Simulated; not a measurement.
## Collinear magnetic orders of MnF3

Aim: find out whether MnF3 carries moments, and which collinear order costs least.

Program: an electronic-structure code. Level of theory: LDA with U = 4 eV on Mn d; plane-wave spin-polarised DFT, collinear, default PAW files, self-consistent single point. Results are calculated unless marked as measured.

**1. Set-up**

It takes space group P2/m (No. 10, monoclinic). Conventional cell: a = 5.329 Å, b = 3.829 Å, c = 5.363 Å, α = 90.00°, β = 90.01°, γ = 90.00°. Nearest to Mn lie 6 F at 1.91 to 1.92 Å. Nearest to Mn lie 6 F at 1.90 to 1.91 Å. Nearest to F lie 2 Mn at 1.91 Å. Nearest to F lie 2 Mn at 1.90 to 1.92 Å. F has 2 Mn at 1.91 to 1.92 Å nearest. Nearest to F lie 2 Mn at 1.91 Å. Farther neighbours and most contacts between anions are not listed.

**2. Order 1, typed as ferro ++**

The density is converged from the given moments; the state reached depends on that start.

All moments start parallel, the simplest order.

File input.yaml:

```yaml
crystal:
  lattice:
    - [5.3287367692, 0.0, 0.0]
    - [0.0, 3.82871744, 0.0]
    - [-0.0009099417, 0.0, 5.362995982]
  atoms:
    - { symbol: Mn, position: [0.0, 0.5, 0.5], spin: 4.5 }
    - { symbol: Mn, position: [0.5, 0.5, 0.0], spin: 4.5 }
    - { symbol: F, position: [0.0, 0.0, 0.5] }
    - { symbol: F, position: [0.78905626, 0.5, 0.79111172] }
    - { symbol: F, position: [0.70938645, 0.5, 0.28968939] }
    - { symbol: F, position: [0.5, 0.0, 0.0] }
    - { symbol: F, position: [0.29061355, 0.5, 0.71031061] }
    - { symbol: F, position: [0.21094374, 0.5, 0.20888828] }
magnetization:
  spin_polarized: true
kpoints:
  mp_grid: { grid: [6, 8, 6] }
hamiltonian:
  xc: lda
  hubbard:
    sites: [{ species: Mn, l: d, u_eff: 4.0 }]
    projectors: ortho-atomic
scf:
  occupations: { method: fermi_dirac, width: 0.05 }
checkpoint:
  write: ground.run
  compress: false
  write_wavefunctions: false
  write_every: 100000
```

Command:

```
dft run input.yaml --threads 4 --pin off --max-ram 8192MiB --backend cpu --events-out ev --progress --plain --runs-dir out
```

Numbers of over 12 decimals in the logs are rounded to 6 here.

Log:

```text
Engine: dft, aarch64-unknown-linux-gnu
Pseudopotentials: kind: paw
Pseudopotential: Mn, paw, valence charge 15, recommended cutoff 420 eV (normal), Mn.paw
Pseudopotential: F, paw, valence charge 7, recommended cutoff 420 eV (normal), F.paw
Functional definition: SPW92
  exchange = slater_x
  correlation = pw_c
Crystal: 8 atoms, lattice volume = 109.417 Å³
Basis set: ecut = 420 eV, 2101 PW (Γ)
Bands: 49, of which v1, the nominal top of the filled ones, is band 36 counted from 1 (35 counted from 0)
Symmetry: 4 space group operations
Space group: P2/m (ITA 10), of the structure as read, at distance tolerance 4.8e-5 Å
Magnetic group: BNS 10.42 (UNI 49), of the structure as read, at distance tolerance 4.8e-5 Å
k-points: 100 of 288
Non-local potential: Mn, projectors of the file, l = 0: 3, l = 1: 2, l = 2: 3, l = 3: 1
Non-local potential: F, projectors of the file, l = 0: 2, l = 1: 2, l = 2: 1
PAW form: soft (Blöchl's): semilocal exchange-correlation on the pseudo side does not see the compensation charge
PAW frozen core: Mn, regenerated for the run's functional, and the local potential with it (the file was generated under x = pbe(κ = 0.804, μ = 0.219515), c = pbe(β = 0.066725))
PAW frozen core: F, regenerated for the run's functional, and the local potential with it (the file was generated under x = pbe(κ = 0.804, μ = 0.219515), c = pbe(β = 0.066725))
PAW one-centre angular grid: Mn, 590 points (default); XC on 64 Gauss nodes
PAW one-centre angular grid: F, 110 points (default); XC on 64 Gauss nodes
Initial density: superposition of atomic densities (chi_scale 0.1, normalization cell, long waves kept (reshape's long-wave potential 0.04 eV rms))
Starting moments: Σ|m| = 9 μB on 2 of 8 sites
Initial wavefunctions: pseudopotential atomic-orbital guess
Functional: x = slater, c = lda
SCF iter   1: F=—  HF=-12463.598185 eV  |F-HF|=—  |Δ(HF+E_count)|=         —  Δρ=3.90e-1 (↑1.48e-1 ↓3.90e-1)  dr2=3.07e2  dr2_m=1.56e1  M=6.430 μB ∫|m|=6.430 μB  β_m=0.30  ethr=3.10e-3  ⟨swp⟩=6.4  Hψ=39898  notcnv=0  defer=45
preconditioner: auto → none  [metal: Δε(μ)=0.000 eV  Ē_g=14.252 eV  σ=0.050 eV  W_gap=0.00  n_scr=30 (ndim 8)  ℏωp=26.6 eV  f_vac=0.214  D(μ)=17.33/eV (n_scr^D=282)  sad-step TF]
SCF iter   2: F=—  HF=-12444.320817 eV  |F-HF|=—  |Δ(HF+E_count)|=    1.93e1  Δρ=8.64e-2 (↑7.02e-2 ↓8.64e-2)  dr2=1.26e1  dr2_m=7.04e-1  M=8.000 μB ∫|m|=8.205 μB  β_m=1.00  ethr=3.10e-3  ⟨swp⟩=4.0  Hψ=26087  notcnv=0  defer=596
SCF iter   3: F=—  HF=-12442.370318 eV  |F-HF|=—  |Δ(HF+E_count)|=    1.95e0  Δρ=4.20e-2 (↑3.88e-2 ↓4.20e-2)  dr2=3.56e0  dr2_m=1.19e-1  M=8.000 μB ∫|m|=8.337 μB  β_m=0.30  ethr=3.10e-3  ⟨swp⟩=3.0  Hψ=21193  notcnv=0  defer=799
SCF iter   4: F=—  HF=-12442.796214 eV  |F-HF|=—  |Δ(HF+E_count)|=   4.26e-1  Δρ=4.86e-2 (↑4.86e-2 ↓2.24e-2)  dr2=4.76e0  dr2_m=4.32e-1  M=8.000 μB ∫|m|=8.339 μB  β_m=0.30  ethr=3.10e-3  ⟨swp⟩=3.0  Hψ=20533  notcnv=0  defer=808
SCF iter   5: F=—  HF=-12442.643328 eV  |F-HF|=—  |Δ(HF+E_count)|=   1.53e-1  Δρ=1.68e-2 (↑1.15e-2 ↓1.68e-2)  dr2=3.35e-1  dr2_m=6.80e-2  M=8.000 μB ∫|m|=8.397 μB  β_m=1.00  ethr=3.10e-3  ⟨swp⟩=2.5  Hψ=13512  notcnv=0  defer=821
SCF iter   6: F=—  HF=-12443.001094 eV  |F-HF|=—  |Δ(HF+E_count)|=   3.58e-1  Δρ=3.17e-2 (↑3.17e-2 ↓3.76e-3)  dr2=1.36e0  dr2_m=2.62e-1  M=8.000 μB ∫|m|=8.408 μB  β_m=0.30  ethr=4.65e-4  ⟨swp⟩=3.0  Hψ=20107  notcnv=0  defer=822
SCF iter   7: F=—  HF=-12442.975217 eV  |F-HF|=—  |Δ(HF+E_count)|=   2.59e-2  Δρ=4.72e-3 (↑4.72e-3 ↓3.56e-3)  dr2=2.51e-2  dr2_m=1.07e-2  M=8.000 μB ∫|m|=8.422 μB  β_m=0.30  ethr=4.65e-4  ⟨swp⟩=2.9  Hψ=14450  notcnv=0  defer=824
SCF iter   8: F=—  HF=-12443.026325 eV  |F-HF|=—  |Δ(HF+E_count)|=   5.11e-2  Δρ=8.47e-3 (↑8.47e-3 ↓3.17e-3)  dr2=1.54e-1  dr2_m=1.31e-2  M=8.000 μB ∫|m|=8.422 μB  β_m=0.30  ethr=3.49e-5  ⟨swp⟩=2.0  Hψ=18722  notcnv=0  defer=824
SCF iter   9: F=—  HF=-12443.031451 eV  |F-HF|=—  |Δ(HF+E_count)|=   5.13e-3  Δρ=3.81e-3 (↑3.81e-3 ↓2.46e-3)  dr2=1.33e-2  dr2_m=7.64e-3  M=8.000 μB ∫|m|=8.426 μB  β_m=0.30  ethr=3.49e-5  ⟨swp⟩=2.1  Hψ=15390  notcnv=0  defer=824
SCF iter  10: F=—  HF=-12443.042484 eV  |F-HF|=—  |Δ(HF+E_count)|=   1.10e-2  Δρ=6.70e-3 (↑6.70e-3 ↓1.42e-3)  dr2=5.48e-2  dr2_m=1.35e-2  M=8.000 μB ∫|m|=8.430 μB  β_m=0.30  ethr=1.85e-5  ⟨swp⟩=2.0  Hψ=10219  notcnv=0  defer=824
[...]
spin-set hold released at iteration 15 (site moments' squared step at or under half its running peak, from the soft ceiling on): the magnetisation degrees of freedom join the quasi-Newton model from the next iteration; the mixer history was flushed
[...]
SCF 1 converged in 25 iterations: F = -12443.047380 eV  dr2 = 2.60e-9
  greatest PAW one-centre occupation: 1.002 electrons in one spin orbital (limit 2), on the Mn atom at site 0 (counted from 0), in its partial waves of l = 1
Initial density: read from a saved state, or passed on in memory by an earlier SCF of this step, an earlier step, the calling program or the single point that the run made first
Starting moments: Σ|m| = 9 μB on 2 of 8 sites; this step starts from the density that it was given
[...]
preconditioner: auto → none  [metal: Δε(μ)=0.004 eV  Ē_g=15.561 eV  σ=0.050 eV  W_gap=0.02  n_scr=30 (ndim 8)  ℏωp=26.6 eV  f_vac=0.267  D(μ)=1.86/eV (n_scr^D=10)]
[...]
SCF iter   3: F=—  HF=-12443.049850 eV  |F-HF|=—  |Δ(HF+E_count)|=   2.71e-2  Δρ=4.69e-3 (↑4.69e-3 ↓8.61e-4)  dr2=3.72e-2  dr2_m=4.16e-3  M=8.000 μB ∫|m|=8.437 μB  ethr=1.39e-6  ⟨swp⟩=1.0  Hψ=30030  notcnv=0
SCF iter   4: F=—  HF=-12443.047440 eV  |F-HF|=—  |Δ(HF+E_count)|=   2.41e-3  Δρ=5.86e-4 (↑5.86e-4 ↓2.14e-4)  dr2=4.77e-4  dr2_m=6.37e-5  M=8.000 μB ∫|m|=8.438 μB  ethr=1.39e-6  ⟨swp⟩=1.0  Hψ=28064  notcnv=0
SCF iter   5: F=—  HF=-12443.047380 eV  |F-HF|=—  |Δ(HF+E_count)|=   6.01e-5  Δρ=5.06e-5 (↑5.06e-5 ↓3.18e-5)  dr2=3.97e-6  dr2_m=4.38e-7  M=8.000 μB ∫|m|=8.438 μB  ethr=6.62e-7  ⟨swp⟩=1.0  Hψ=20480  notcnv=0
SCF iter   6: F=-12443.047380 eV  HF=-12443.047380 eV  |F-HF|=1.00e-8  |Δ(HF+E_count)|=   1.59e-7  Δρ=2.60e-6 (↑2.60e-6 ↓2.46e-6)  dr2=1.18e-8  dr2_m=2.30e-9  M=8.000 μB ∫|m|=8.438 μB  ethr=1.39e-10  ⟨swp⟩=2.0  Hψ=26345  notcnv=0
SCF iter   7: F=-12443.047380 eV  HF=-12443.047380 eV  |F-HF|=1.01e-8  |Δ(HF+E_count)|=  6.37e-11  Δρ=2.60e-6 (↑2.60e-6 ↓2.47e-6)  dr2=1.20e-8  dr2_m=2.31e-9  M=8.000 μB ∫|m|=8.438 μB  ethr=1.64e-11  ⟨swp⟩=1.3  Hψ=32850  notcnv=0
SCF 2 converged in 7 iterations: F = -12443.047380 eV  dr2 = 1.20e-8
SCF iter   1: F=—  HF=-12442.549056 eV  |F-HF|=—  |Δ(HF+E_count)|=         —  Δρ=3.05e-2 (↑3.05e-2 ↓1.98e-6)  dr2=7.09e-1  dr2_m=2.33e-1  M=8.000 μB ∫|m|=8.248 μB  ethr=1.39e-6  ⟨swp⟩=1.0  Hψ=65817  notcnv=0
preconditioner: auto → none  [metal: Δε(μ)=0.017 eV  Ē_g=15.567 eV  σ=0.050 eV  W_gap=0.08  n_scr=30 (ndim 8)  ℏωp=26.6 eV  f_vac=0.267  D(μ)=1.97/eV (n_scr^D=10)]
SCF iter   2: F=—  HF=-12443.102532 eV  |F-HF|=—  |Δ(HF+E_count)|=         —  Δρ=1.92e-2 (↑1.92e-2 ↓2.74e-3)  dr2=6.09e-1  dr2_m=7.51e-2  M=8.000 μB ∫|m|=8.436 μB  ethr=1.39e-6  ⟨swp⟩=1.0  Hψ=41844  notcnv=0
SCF iter   3: F=—  HF=-12443.047353 eV  |F-HF|=—  |Δ(HF+E_count)|=   5.52e-2  Δρ=2.14e-4 (↑2.14e-4 ↓1.18e-4)  dr2=4.51e-5  dr2_m=1.18e-5  M=8.000 μB ∫|m|=8.438 μB  ethr=1.39e-6  ⟨swp⟩=1.0  Hψ=24770  notcnv=0
SCF iter   4: F=-12443.047380 eV  HF=-12443.047380 eV  |F-HF|=2.79e-9  |Δ(HF+E_count)|=   2.77e-5  Δρ=1.66e-6 (↑1.66e-6 ↓1.06e-6)  dr2=4.43e-9  dr2_m=5.46e-10  M=8.000 μB ∫|m|=8.438 μB  ethr=1.39e-10  ⟨swp⟩=2.1  Hψ=26266  notcnv=0
SCF iter   5: F=-12443.047380 eV  HF=-12443.047380 eV  |F-HF|=2.91e-9  |Δ(HF+E_count)|=  1.35e-10  Δρ=1.68e-6 (↑1.68e-6 ↓1.08e-6)  dr2=4.59e-9  dr2_m=5.55e-10  M=8.000 μB ∫|m|=8.438 μB  ethr=6.16e-12  ⟨swp⟩=1.3  Hψ=34471  notcnv=0
SCF 3 converged in 5 iterations: F = -12443.047380 eV  dr2 = 4.59e-9
an SCF from another whole filling of 1 corrected shell (1 electron), with the run's symmetry operations kept, reached no lower state that the run goes on to. This is no proof of a minimum. Whole fillings of corrected shells: 2 of 2 tried, 0 with no close
SCF converged after 25 iterations
Magnetization: 8.0000 μB (40.0000 up, 32.0000 down)
Absolute magnetization: 8.4659 μB (∫|ρ↑−ρ↓|, with the PAW one-centre terms)
Spin contamination: 0.1617 ħ² per cell (⟨S²⟩ above its minimum at these occupations)
Per-site moments (μB) at R_I (Å): [(3.460926, 0.789672972), (3.410195, 0.785715), (-0.00356993, 0.789672972), (-0.00374704, 0.785715), (-0.00378288, 0.788946), (-0.00150364, 0.789672972), (-0.00378288, 0.788946), (-0.00374704, 0.785715)]
Free energy (F): -12443.047380 eV
Harris-Foulkes:  -12443.047380 eV  (|F-HF|=2.71e-10)
Internal energy: -12443.037175 eV  (E = F + TS)
E sigma→0 (E₀):  -12443.042278 eV
Entropy (-TS):   -0.010205 eV (-1.276 meV/atom)
Fermi energy:    2.845232 eV
--- Per-component energies (eV) ---
  E_band       = -1135.529914
  E_kinetic    = 1817.093193
  E_local      = -9937.040379  (includes V_loc(G=0)·N_el)
  E_nonlocal   = 952.987068
  E_hartree    = 3961.351741
  E_xc         = -684.988648
  E_vxc        = -884.942769  (∫ρ·V_xc dr)
  E_hubbard    = 3.511915  (on-site DFT+U / exact-exchange correction)
  E_vhub       = -12.971184  (the Hubbard potential's part of the band-sum identity)
  E_paw        = -3608.472684  (= ΣΔE_a)
  E_vpaw       = -993.370122  (= ΣTr[D̂ρ^β])
  E_aug_tail   = 0.011915  (compensation charges beyond the density's cutoff)
  E_ewald      = -4948.938712
  E_core_change = 1.447416  (= ΣΔE_core)
  E_smearing   = -0.010205  (= −TS)
  E_closure    = -0.000000  (closes the sum)
  Σ components = -12443.047380   (vs F -12443.047380, Δ=0.00e0)
Occupation matrices written to <dir>
```

Wall time 3.4 min (4 threads of Arm Neoverse V2, shared host); peak memory 2.8 GiB; 13 min of CPU time.

Site moment by atom:

```csv
atom,site moment (μB)
Mn1,3.46
Mn2,3.41
F3,0.00
F4,0.00
F5,0.00
F6,0.00
F7,0.00
F8,0.00
```

The run ends ferromagnetic, with moments up to 3.46 μB.

**3. Order 2, typed as antiferro +−**

Opposed moments come next; the k mesh has the same density, so that energies compare.

The shells start from the occupation matrices of the lowest run so far, in the hope that the orders share one orbital state.

File input.yaml:

```yaml
crystal:
  lattice:
    - [5.3287367692, 0.0, 0.0]
    - [0.0, 3.82871744, 0.0]
    - [-0.0009099417, 0.0, 5.362995982]
  atoms:
    - { symbol: Mn, position: [0.0, 0.5, 0.5], spin: 4.5 }
    - { symbol: Mn, position: [0.5, 0.5, 0.0], spin: -4.5 }
    - { symbol: F, position: [0.0, 0.0, 0.5] }
    - { symbol: F, position: [0.78905626, 0.5, 0.79111172] }
    - { symbol: F, position: [0.70938645, 0.5, 0.28968939] }
    - { symbol: F, position: [0.5, 0.0, 0.0] }
    - { symbol: F, position: [0.29061355, 0.5, 0.71031061] }
    - { symbol: F, position: [0.21094374, 0.5, 0.20888828] }
magnetization:
  spin_polarized: true
kpoints:
  mp_grid: { grid: [6, 8, 6] }
hamiltonian:
  xc: lda
  hubbard:
    occupation_matrices:
      a0_more:
        matrix:
          - [0.9113, -0.0606, 0.0, -0.1012, 0.0]
          - [-0.0606, 0.7793, 0.0, 0.0525, 0.0]
          - [0.0, 0.0, 0.9962, 0.0, 0.0]
          - [-0.1012, 0.0525, 0.0, 0.7855, 0.0]
          - [0.0, 0.0, 0.0, 0.0, 0.9962]
      a0_less:
        matrix:
          - [0.0956, 0.0192, 0.0, 0.0395, 0.0]
          - [0.0192, 0.1573, 0.0, -0.0132, 0.0]
          - [0.0, 0.0, 0.0696, 0.0, -0.0007]
          - [0.0395, -0.0132, 0.0, 0.1414, 0.0]
          - [0.0, 0.0, -0.0007, 0.0, 0.0698]
      a1_more:
        matrix:
          - [0.9102, 0.0706, 0.0, -0.0963, 0.0]
          - [0.0706, 0.7446, 0.0, -0.0577, 0.0]
          - [0.0, 0.0, 0.996, 0.0, 0.0]
          - [-0.0963, -0.0577, 0.0, 0.7906, 0.0]
          - [0.0, 0.0, 0.0, 0.0, 0.996]
      a1_less:
        matrix:
          - [0.1005, -0.0204, 0.0, 0.0389, 0.0]
          - [-0.0204, 0.1665, 0.0, 0.0139, 0.0]
          - [0.0, 0.0, 0.0726, 0.0, 0.0008]
          - [0.0389, 0.0139, 0.0, 0.1456, 0.0]
          - [0.0, 0.0, 0.0008, 0.0, 0.0728]
    sites:
      - { site: 0, l: d, u_eff: 4.0, starting_ns: [{ spin: up, occupation_matrix: a0_more }, { spin: down, occupation_matrix: a0_less }] }
      - { site: 1, l: d, u_eff: 4.0, starting_ns: [{ spin: up, occupation_matrix: a1_less }, { spin: down, occupation_matrix: a1_more }] }
    projectors: ortho-atomic
scf:
  occupations: { method: fermi_dirac, width: 0.05 }
  lower_state_search: "off"
checkpoint:
  write: ground.run
  compress: false
  write_wavefunctions: false
  write_every: 100000
output:
  write_density: true
  write_potential: true
  elf: true
  volumetric_format: npy
```

Log:

```text
[...]
Crystal: 8 atoms, lattice volume = 109.417 Å³
Basis set: ecut = 420 eV, 2101 PW (Γ)
Bands: 49, of which v1, the nominal top of the filled ones, is band 36 counted from 1 (35 counted from 0)
Symmetry: 4 space group operations
[...]
k-points: 100 of 288
[...]
Starting moments: Σ|m| = 9 μB on 2 of 8 sites
Starting magnetic order: compensated ferrimagnet; no operation exchanges its spin sublattices
[...]
SCF iter   1: F=—  HF=-12464.739828 eV  |F-HF|=—  |Δ(HF+E_count)|=         —  Δρ=3.07e-1 (↑3.02e-1 ↓3.07e-1)  dr2=3.30e2  dr2_m=1.61e1  M=-0.103 μB ∫|m|=4.437 μB  β_m=0.30  ethr=3.10e-3  ⟨swp⟩=6.2  Hψ=40708  notcnv=0  defer=31
[...]
SCF iter  41: F=-12442.474161 eV  HF=-12442.474161 eV  |F-HF|=2.01e-8  |Δ(HF+E_count)|=   7.09e-9  Δρ=4.00e-6 (↑3.55e-6 ↓4.00e-6)  dr2=2.81e-8  dr2_m=5.00e-9  M=0.597 μB ∫|m|=7.996 μB  ethr=1.23e-10  ⟨swp⟩=1.4  Hψ=26013  notcnv=0
SCF 1 converged in 41 iterations: F = -12442.474161 eV  dr2 = 2.81e-8
[...]
SCF converged after 41 iterations
an eigenvalue changed by more than its tolerance at an iteration that met the thresholds in force, so the SCF went on 1 time: the last check found none over its tolerance
Magnetization: 0.5967 μB (36.2984 up, 35.7016 down)
Absolute magnetization: 8.0079 μB (∫|ρ↑−ρ↓|, with the PAW one-centre terms)
[...]
Per-site moments (μB) at R_I (Å): [(3.546902, 0.789672972), (-3.094329, 0.785715), (-0.020269, 0.789672972), (0.034205, 0.785715), (0.015841, 0.788946), (-0.036588, 0.789672972), (0.015841, 0.788946), (0.034205, 0.785715)]
Free energy (F): -12442.474161 eV
[...]
Internal energy: -12442.459153 eV  (E = F + TS)
E sigma→0 (E₀):  -12442.466657 eV
Entropy (-TS):   -0.015008 eV (-1.876 meV/atom)
Fermi energy:    2.841055 eV
[...]
--- Specified on-site occupations, and those of the state reported ---
  electrons in the specified blocks: 9.9976 specified, 9.9928 found
  site 1 (l=d) ↓: largest change of an orbital's occupation 0.3038; electrons 4.4374 specified, 4.2210 found; spectral distance 0.3108
  site 0 (l=d) ↑: largest change of an orbital's occupation 0.1786; electrons 4.4685 specified, 4.5367 found; spectral distance 0.2022
[...]
--- Band table (eV; the first three rows and the last of 200) ---
  k-point 0 ↑: bands = [... 32 lower, 0.3200, 0.3458, 0.3824, 1.8424, 2.1149, 5.3800, 5.4158, 5.4969, ... 9 higher]
  k-point 1 ↑: bands = [... 32 lower, 0.4173, 0.4657, 0.5346, 1.9115, 2.2989, 5.3731, 5.4083, 5.4917, ... 9 higher]
  k-point 2 ↑: bands = [... 32 lower, 0.5222, 0.5905, 0.7551, 1.9889, 2.7022, 5.3587, 5.3904, 5.4814, ... 9 higher]
  k-point 99 ↓: bands = [... 32 lower, 0.5933, 0.7201, 0.7679, 2.8576, 3.3516, 7.2180, 7.2307, 7.2849, ... 9 higher]
Occupation matrices written to <dir>
```

Elapsed: 51 s, on 4 threads; peak memory 1.1 GiB; 3.2 min of CPU time.

Site moment by atom:

```csv
atom,site moment (μB)
Mn1,3.55
Mn2,-3.09
F3,-0.02
F4,0.03
F5,0.02
F6,-0.04
F7,0.02
F8,0.03
```

The run ends ferrimagnetic, with moments up to 3.55 μB, 71.7 meV an atom above the first run in free energy.

Spin density in the ac plane at fractional y = 0.500, with atoms of Mn and F within 0.2 Å of it.

Ten even steps from '_' (-5.8 e/Å³) to '@' (7.0 e/Å³), each cell a mean:
```
============--..::============
==============--==============
==============================
==============================
==============================
++==========================++
%%**======================++##
@@**======================++%%
**++========================++
==============================
==============================
==============================
==============================
==============::--============
============::__..--==========
```
Columns run along a (5.3 Å), rows up along c (5.4 Å). Atoms in or near the plane, at fractional coordinates: Mn at (0.00, 0.50), Mn at (0.50, 0.00), F at (0.79, 0.79), F at (0.71, 0.29), F at (0.29, 0.71), F at (0.21, 0.21).

Valence density in the ac plane at fractional y = 0.500, with atoms of Mn and F within 0.2 Å of it. It is the smooth field of the valence electrons, not physical close to the nuclei.

Values in e/Å³, 15 rows by 15 columns, each cell a mean:
```
 0  0  0  0  0  1  6 15 12  3  1  1  1  0  0
 0  0  0  0  1  1  2  3  3  1  1  3  4  1  0
 0  0  0  1  3  2  1  0  0  1  2  9 10  4  1
 0  0  1  5 10  6  1  0  0  0  2  8  9  3  1
 0  0  1  5 11  7  2  0  0  0  1  2  2  1  1
 4  2  1  2  3  2  1  0  0  0  0  0  0  1  3
18  7  1  0  1  0  0  0  0  0  0  0  0  3 12
23  9  1  0  0  0  0  0  0  0  0  0  0  3 16
 9  4  1  0  0  0  0  0  0  1  1  1  1  2  6
 1  1  1  1  1  0  0  0  0  2  7  6  2  1  1
 0  1  4  6  3  1  0  0  1  3 11 10  3  1  0
 0  1  7 12  6  1  0  0  1  2  5  5  1  0  0
 0  1  5  7  4  1  1  1  1  1  1  1  0  0  0
 0  0  1  2  1  1  3  9  7  2  0  0  0  0  0
 0  0  0  0  0  1  9 22 17  4  0  0  0  0  0
```
Columns run along a (5.3 Å), rows up along c (5.4 Å). Atoms in or near the plane, at fractional coordinates: Mn at (0.00, 0.50), Mn at (0.50, 0.00), F at (0.79, 0.79), F at (0.71, 0.29), F at (0.29, 0.71), F at (0.21, 0.21).

ELF in the ac plane at fractional y = 0.500, with atoms of Mn and F within 0.2 Å of it. It is the smooth field of the valence electrons, not physical close to the nuclei.

Ten even steps from '0' (0.01) to '9' (0.87), each cell a mean:
```
000002698325762
002442254268996
015887411387696
017868720487785
116868830279851
532789730024224
962256400000148
972011000232149
751110004787326
214774016988722
158897116866840
288587203788840
389785132367520
168862476311100
013312799610100
```
Columns run along a (5.3 Å), rows up along c (5.4 Å). Atoms in or near the plane, at fractional coordinates: Mn at (0.00, 0.50), Mn at (0.50, 0.00), F at (0.79, 0.79), F at (0.71, 0.29), F at (0.29, 0.71), F at (0.21, 0.21).

[end of part 1 of 2]

[Logs and program files are shortened in this print: banners, set-up blocks, solver, clock and traceback lines can be left out without a mark of their own.]

[Logs are printed without paths, hosts, clocks, repeated set-up lines and the standing remarks that a program may print on its own settings, such as how far it seeks lower states.]

[Hosts, paths, dates, database ids (printed as entryN), source tags and the programs' standing remarks are cut or masked in the printed files.]

[Where a cell is said to come from a database of computed structures, the database is the Materials Project.]
